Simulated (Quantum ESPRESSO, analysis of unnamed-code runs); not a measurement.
Computed results, one entry a study.

### Al2O3 (R-3c):N_O (0), modes by finite differences (Quantum ESPRESSO)

The cell holds 80 atoms: 32 Al, 47 O and 1 N. Its edges and angles: a = 10.377 Å, b = 10.377 Å, c = 10.377 Å, α = 55.3°, β = 55.3°, γ = 55.3°. It derives from Al2O3. Nearest the centre at fractional (0.625, 0.278, 0.472): N49 at 0.04 Å, Al41 at 1.91 Å, Al2 at 1.93 Å, Al54 at 2.00 Å, Al53 at 2.01 Å, O80 at 2.58 Å, O16 at 2.59 Å, O58 at 2.68 Å.

| Item | Value |
| --- | --- |
| method | Quantum ESPRESSO plane-wave DFT, PBE, GBRV 1.5 PBE potentials; relaxation of all atoms of a defect supercell at fixed charge in a uniform background (and 2 further levels or steps) |
| program | Quantum ESPRESSO 7.5 and analysis of the unnamed code runs 0.2.0 |
| settings of one run | cutoff 612.256 eV, 200 bands, valence N: 5.0, O: 6.0, Al: 3.0 e, potential kinds N: us, O: us, Al: us |
| cost | 31 runs, 75 min in all on 4 MPI ranks of Arm Neoverse N1, shared host (the runs of this entry) |
| notes | The program’s warnings: negative rho. Limits: harmonic modes at zero temperature, one cell at the zone centre, and PBE’s own bond lengths, which move frequencies by a few per cent; hydrogen in a bridge or a short hydrogen bond is strongly anharmonic, and modes on the outer displaced atoms depend on the cut. |
| atoms displaced | 5 |
| highest modes | 726, 623, 524, 486 cm⁻¹ |
| highest mode lies on | N49, share 0.80 |

The highest mode lies at 726 cm⁻¹, with a share of 0.80 on N49. In the relaxed cell the nearest neighbours of N49 are Al2 at 1.90 Å, Al41 at 1.90 Å and Al53 at 2.03 Å.

[Hosts, paths, dates, database ids (printed as entryN), source tags and the programs' standing remarks are cut or masked in the printed files.]
